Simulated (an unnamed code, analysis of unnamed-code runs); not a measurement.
# SrCl2 (Fm-3m): the host for defect calculations, part 2 of 2

Aim: the runs on the perfect crystal SrCl2 (Fm-3m) that a defect calculation needs first.

unnamed code; plane-wave PAW DFT, LDA; single point of the host's primitive cell on a dense mesh (the session's first sound run).

So far: Set-up; Primitive cell on a dense mesh; Self-consistent run; Defect free supercell relaxed from its symmetric sites.

**5. Defect free supercell relaxed from displaced atoms**

This step: plane-wave PAW DFT, LDA; relaxation of the defect-free supercell from random displacements, a test of the host's stability (unnamed code).

pristine.rattled/input.yaml reads:

```yaml
crystal:
  lattice:
    - [-6.8019177575, 6.8019177575, 6.8019177575]
    - [6.8019177575, -6.8019177575, 6.8019177575]
    - [6.8019177575, 6.8019177575, -6.8019177575]
  atoms:
    - { symbol: Sr, position: [0.0, 0.0, 0.0] }
    - { symbol: Sr, position: [0.0, 0.25, 0.75] }
    - { symbol: Sr, position: [0.0, 0.5, 0.5] }
    - { symbol: Sr, position: [0.0, 0.75, 0.25] }
    - { symbol: Sr, position: [0.25, 0.0, 0.75] }
    - { symbol: Sr, position: [0.25, 0.25, 0.5] }
    - { symbol: Sr, position: [0.25, 0.5, 0.25] }
    - { symbol: Sr, position: [0.25, 0.75, 0.0] }
    - { symbol: Sr, position: [0.5, 0.0, 0.5] }
    - { symbol: Sr, position: [0.5, 0.25, 0.25] }
    - { symbol: Sr, position: [0.5, 0.5, 0.0] }
    - { symbol: Sr, position: [0.5, 0.75, 0.75] }
    - { symbol: Sr, position: [0.75, 0.0, 0.25] }
    - { symbol: Sr, position: [0.75, 0.25, 0.0] }
    - { symbol: Sr, position: [0.75, 0.5, 0.75] }
    - { symbol: Sr, position: [0.75, 0.75, 0.5] }
    - { symbol: Cl, position: [0.0, 0.0, 0.25] }
    - { symbol: Cl, position: [0.0, 0.25, 0.0] }
    - { symbol: Cl, position: [0.0, 0.5, 0.75] }
    - { symbol: Cl, position: [0.0, 0.75, 0.5] }
    - { symbol: Cl, position: [0.25, 0.0, 0.0] }
    - { symbol: Cl, position: [0.25, 0.25, 0.75] }
    - { symbol: Cl, position: [0.25, 0.5, 0.5] }
    - { symbol: Cl, position: [0.25, 0.75, 0.25] }
    - { symbol: Cl, position: [0.5, 0.0, 0.75] }
    - { symbol: Cl, position: [0.5, 0.25, 0.5] }
    - { symbol: Cl, position: [0.5, 0.5, 0.25] }
    - { symbol: Cl, position: [0.5, 0.75, 0.0] }
    - { symbol: Cl, position: [0.75, 0.0, 0.5] }
    - { symbol: Cl, position: [0.75, 0.25, 0.25] }
    - { symbol: Cl, position: [0.75, 0.5, 0.0] }
    - { symbol: Cl, position: [0.75, 0.75, 0.75] }
    - { symbol: Cl, position: [0.0, 0.0, 0.75] }
    - { symbol: Cl, position: [0.0, 0.25, 0.5] }
    - { symbol: Cl, position: [0.0, 0.5, 0.25] }
    - { symbol: Cl, position: [0.0, 0.75, 0.0] }
    - { symbol: Cl, position: [0.25, 0.0, 0.5] }
    - { symbol: Cl, position: [0.25, 0.25, 0.25] }
    - { symbol: Cl, position: [0.25, 0.5, 0.0] }
    - { symbol: Cl, position: [0.25, 0.75, 0.75] }
    - { symbol: Cl, position: [0.5, 0.0, 0.25] }
    - { symbol: Cl, position: [0.5, 0.25, 0.0] }
    - { symbol: Cl, position: [0.5, 0.5, 0.75] }
    - { symbol: Cl, position: [0.5, 0.75, 0.5] }
    - { symbol: Cl, position: [0.75, 0.0, 0.0] }
    - { symbol: Cl, position: [0.75, 0.25, 0.75] }
    - { symbol: Cl, position: [0.75, 0.5, 0.5] }
    - { symbol: Cl, position: [0.75, 0.75, 0.25] }
basis:
  ecutwfc: 340
  xc_grid: 2
hamiltonian:
  xc: lda
kpoints:
  mp_grid: { grid: [1, 1, 1] }
scf:
  occupations: { method: fermi_dirac, width: 0.01 }
  max_iter: 80
output:
  forces: true
relax:
  f_tol: 0.01
  max_steps: 120
  random_displacement: { amplitude: 0.08, seed: 57 }
checkpoint:
  write: "../pristine.rattled.run"
  compress: false
  write_wavefunctions: false
  write_every: 100000
```

Command:

```bash
$ dft run input.yaml --threads 4 --pin off --max-ram 7536MiB --backend cpu --events-out ev --progress --plain --runs-dir out
```

Numbers of over 12 decimals in the logs are rounded to 6 here.

The program printed:

```text
[... repeated set-up lines and file paths are left out, and long positions are rounded to six places ...]
[...]
Crystal: 48 atoms, lattice volume = 1258.792 Å³
Basis set: ecut = 340 eV, 17957 PW (Γ), exchange–correlation on 144×144×144 points (8 copies of the dense FFT grid, shifted against one another)
Bands: 240, of which v1, the nominal top of the filled ones, is band 192 counted from 1 (191 counted from 0)
Symmetry: 1 space group operations
k-points: 1
[...]
SCF iter   1: F=—  HF=-88640.689707 eV  |F-HF|=—  |Δ(HF+E_count)|=         —  Δρ=6.12e-3  dr2=4.54e-1  ethr=1.77e-3  ⟨swp⟩=13.0  Hψ=1474  notcnv=0  defer=3
[...]
SCF iter   6: F=-88640.561602 eV  HF=-88640.561602 eV  |F-HF|=3.22e-7  |Δ(HF+E_count)|=   4.45e-6  Δρ=8.45e-6  dr2=1.35e-6  ethr=6.51e-10  ⟨swp⟩=5.0  Hψ=845  notcnv=0
SCF 1 converged in 6 iterations: F = -88640.561602 eV  dr2 = 1.35e-6
[...]
relax step   1: F+E_penalty+E_count = -88640.56160229 eV  Δ(F+E_penalty+E_count) = +0.000e0 eV  max|allowed force component| = 5.268e-1 eV/Å  Δτ_max = 0.0000 Å  (6 SCF iters, dr2 threshold 2.50e-6 eV, accepted)
[... the SCF cycles and remarks between the steps are left out from here to the last step ...]
relax step   2: F+E_penalty+E_count = -88641.05042329 eV  Δ(F+E_penalty+E_count) = -4.888e-1 eV  max|allowed force component| = 1.977e-1 eV/Å  Δτ_max = 0.1392 Å  (5 SCF iters, dr2 threshold 1.73e-5 eV, accepted)
relax step   3: F+E_penalty+E_count = -88641.11511465 eV  Δ(F+E_penalty+E_count) = -6.469e-2 eV  max|allowed force component| = 3.597e-3 eV/Å  Δτ_max = 0.0533 Å  (5 SCF iters, dr2 threshold 2.44e-6 eV, accepted)
iter 1 solved again at ethr=2.80e-10 eV; its pass at ethr=3.10e-3 eV (dr2=1.08e-6 eV) is discarded
[...]
SCF iter   3: F=-88641.115115 eV  HF=-88641.115115 eV  |F-HF|=6.40e-9  |Δ(HF+E_count)|=   1.96e-7  Δρ=8.73e-7  dr2=1.87e-8  ethr=2.60e-11  ⟨swp⟩=2.0  Hψ=728  notcnv=0
SCF 4 converged in 3 iterations: F = -88641.115115 eV  dr2 = 1.87e-8
relax step   4: F+E_penalty+E_count = -88641.11511477 eV  Δ(F+E_penalty+E_count) = -1.272e-7 eV  max|allowed force component| = 3.578e-3 eV/Å  Δτ_max = 0.0000 Å  (3 SCF iters, accepted)
SCF converged after 3 iterations
Free energy (F): -88641.115115 eV
[...]
Internal energy: -88641.115115 eV  (E = F + TS)
E sigma→0 (E₀):  -88641.115115 eV
Fermi energy:    6.171669 eV
[...]
--- Forces (eV/Å), atoms counted from 1 ---
  atom   1  Sr     0.00159910     0.00355412     0.00148798
  atom   2  Sr     0.00057500     0.00142736     0.00035657
  atom   3  Sr     0.00018360     0.00105220     0.00127866
  atom   4  Sr     0.00128519    -0.00123248    -0.00126052
  atom   5  Sr    -0.00025553    -0.00000388    -0.00131734
  atom   6  Sr     0.00163900     0.00118854    -0.00028396
  atom   7  Sr     0.00017591    -0.00047019    -0.00232633
  atom   8  Sr    -0.00330107     0.00127752    -0.00006812
  atom   9  Sr     0.00209503    -0.00148561     0.00017872
  atom  10  Sr     0.00284611    -0.00183894     0.00303180
  atom  11  Sr     0.00106292     0.00121031    -0.00222068
  atom  12  Sr     0.00041679     0.00042739     0.00221287
  atom  13  Sr    -0.00238236    -0.00223780    -0.00057968
  atom  14  Sr    -0.00268805    -0.00070832    -0.00220007
  atom  15  Sr    -0.00292337    -0.00052208    -0.00204915
  atom  16  Sr    -0.00130740     0.00026682     0.00015353
  atom  17  Cl     0.00167004     0.00094228     0.00339033
  atom  18  Cl     0.00125738     0.00063503    -0.00042325
  atom  19  Cl     0.00122840    -0.00030054    -0.00293864
  atom  20  Cl    -0.00190861    -0.00049989    -0.00342347
  atom  21  Cl    -0.00026212     0.00194959    -0.00118896
  atom  22  Cl     0.00003284     0.00049109     0.00178236
  atom  23  Cl    -0.00131598     0.00223580     0.00357788
  atom  24  Cl     0.00033200    -0.00177449     0.00105245
  atom  25  Cl    -0.00332469    -0.00203146    -0.00318437
  atom  26  Cl    -0.00248755    -0.00221275    -0.00031150
  atom  27  Cl     0.00239636     0.00037153     0.00167369
  atom  28  Cl    -0.00202992     0.00062673     0.00038694
  atom  29  Cl     0.00109185    -0.00037748    -0.00028669
  atom  30  Cl     0.00228642    -0.00097249     0.00113376
  atom  31  Cl     0.00114538     0.00053603    -0.00104425
  atom  32  Cl    -0.00033781    -0.00083555     0.00068464
  atom  33  Cl    -0.00039573    -0.00046492    -0.00169633
  atom  34  Cl     0.00097335    -0.00018277    -0.00074463
  atom  35  Cl    -0.00122180    -0.00113713     0.00095880
  atom  36  Cl     0.00019079    -0.00261296    -0.00151613
  atom  37  Cl    -0.00034206     0.00009186    -0.00138230
  atom  38  Cl     0.00123485     0.00098202     0.00292583
  atom  39  Cl     0.00169462     0.00151920    -0.00003809
  atom  40  Cl    -0.00240776     0.00207377    -0.00116615
  atom  41  Cl    -0.00154445    -0.00093479     0.00221006
  atom  42  Cl     0.00031562    -0.00147803    -0.00041146
  atom  43  Cl    -0.00035680     0.00159911     0.00152344
  atom  44  Cl    -0.00061124    -0.00103176     0.00176792
  atom  45  Cl    -0.00165917    -0.00041103     0.00078364
  atom  46  Cl     0.00103509    -0.00047781    -0.00160933
  atom  47  Cl     0.00088619     0.00037621    -0.00115227
  atom  48  Cl     0.00341250     0.00140965     0.00225676
  max |Σ_I F_I| component: 1.51e-5 eV/Å
--- Relaxed structure (4 steps of the walk, 4 accepted, 0 SCFs on fresh bases) ---
  F+E_penalty+E_count = -88641.11511477 eV   max|allowed force component| = 3.578e-3 eV/Å
  atoms:
    - { symbol: Sr, position: [0.000704, 0.001061, 0.000400] }
    - { symbol: Sr, position: [0.000907, 0.251165, 0.750476] }
    - { symbol: Sr, position: [0.000833, 0.501195, 0.500530] }
    - { symbol: Sr, position: [0.001006, 0.751137, 0.250590] }
    - { symbol: Sr, position: [0.251078, 0.001367, 0.750617] }
    - { symbol: Sr, position: [0.250821, 0.251053, 0.500416] }
    - { symbol: Sr, position: [0.250951, 0.501083, 0.250536] }
    - { symbol: Sr, position: [0.250926, 0.751303, 0.000634] }
    - { symbol: Sr, position: [0.501047, 0.001157, 0.500703] }
    - { symbol: Sr, position: [0.500848, 0.250982, 0.250578] }
    - { symbol: Sr, position: [0.500847, 0.501119, 0.000426] }
    - { symbol: Sr, position: [0.500761, 0.751144, 0.750605] }
    - { symbol: Sr, position: [0.750914, 0.001098, 0.250647] }
    - { symbol: Sr, position: [0.751096, 0.251358, 0.000702] }
    - { symbol: Sr, position: [0.751055, 0.501344, 0.750641] }
    - { symbol: Sr, position: [0.750862, 0.751087, 0.500515] }
    - { symbol: Cl, position: [0.000661, 0.000867, 0.250454] }
    - { symbol: Cl, position: [0.000948, 0.251168, 0.000525] }
    - { symbol: Cl, position: [0.001047, 0.501310, 0.750518] }
    - { symbol: Cl, position: [0.001071, 0.751431, 0.500654] }
    - { symbol: Cl, position: [0.250908, 0.001281, 0.000492] }
    - { symbol: Cl, position: [0.250851, 0.251083, 0.750470] }
    - { symbol: Cl, position: [0.250695, 0.501072, 0.500503] }
    - { symbol: Cl, position: [0.250999, 0.751036, 0.250650] }
    - { symbol: Cl, position: [0.501186, 0.001458, 0.750790] }
    - { symbol: Cl, position: [0.501097, 0.251347, 0.500814] }
    - { symbol: Cl, position: [0.500710, 0.500919, 0.250445] }
    - { symbol: Cl, position: [0.500850, 0.751261, 0.000649] }
    - { symbol: Cl, position: [0.750916, 0.001019, 0.500509] }
    - { symbol: Cl, position: [0.750861, 0.250992, 0.250560] }
    - { symbol: Cl, position: [0.750981, 0.501217, 0.000425] }
    - { symbol: Cl, position: [0.750855, 0.751124, 0.750593] }
    - { symbol: Cl, position: [0.000906, 0.001180, 0.750543] }
    - { symbol: Cl, position: [0.000892, 0.251123, 0.500507] }
    - { symbol: Cl, position: [0.000898, 0.501177, 0.250641] }
    - { symbol: Cl, position: [0.001149, 0.751299, 0.000695] }
    - { symbol: Cl, position: [0.251063, 0.001218, 0.500512] }
    - { symbol: Cl, position: [0.250695, 0.250883, 0.250488] }
    - { symbol: Cl, position: [0.250848, 0.501132, 0.000420] }
    - { symbol: Cl, position: [0.250906, 0.751368, 0.750565] }
    - { symbol: Cl, position: [0.500837, 0.001137, 0.250739] }
    - { symbol: Cl, position: [0.501119, 0.251320, 0.000710] }
    - { symbol: Cl, position: [0.500763, 0.501158, 0.750487] }
    - { symbol: Cl, position: [0.500898, 0.751078, 0.500692] }
    - { symbol: Cl, position: [0.750875, 0.001190, 0.000629] }
    - { symbol: Cl, position: [0.751121, 0.251274, 0.750562] }
    - { symbol: Cl, position: [0.750916, 0.501188, 0.500463] }
    - { symbol: Cl, position: [0.750710, 0.750807, 0.250369] }
```

Wall time 7.1 s (4 threads of Intel Xeon Platinum 8488C (Sapphire Rapids), shared host); peak memory 0.93 GiB; 24 s of CPU time.

Step by step:

```
step  energy less that of the first step (eV)  largest force component (eV/Å)
   1                                   0.0000                          0.5268
   2                                  -0.4888                          0.1977
   3                                  -0.5535                          0.0036
   4                                  -0.5535                          0.0036
```

The relaxation ends 12 meV an atom lower than the displaced start, with a largest force component of 0.0036 eV/Å.

**6. Outcome**

```json
{
 "supercell relaxed in its symmetry less the displaced and relaxed one": "0.000 eV",
 "energy an atom at the zone centre alone less that on the dense mesh": "0.007 eV"
}
```

In words: Step 5: The energy fell by 0.554 eV from the randomly displaced start; the atoms end within 0.005 Å of the sites as typed, once the mean shift is taken out. The displaced cell ends within 0.01 eV of the symmetric one relaxed in its symmetry, so no lower structure shows in this supercell. All at zero temperature.

[Logs are printed without paths, hosts, clocks, repeated set-up lines and the standing remarks that a program may print on its own settings, such as how far it seeks lower states.]

[Hosts, paths, dates, database ids (printed as entryN), source tags and the programs' standing remarks are cut or masked in the printed files.]

[Runs of the host that timed out are not shown.]

[For some hosts the program warned that the k-mesh of the response run may be too coarse for force constants and the static dielectric constant; such warnings are not always shown.]
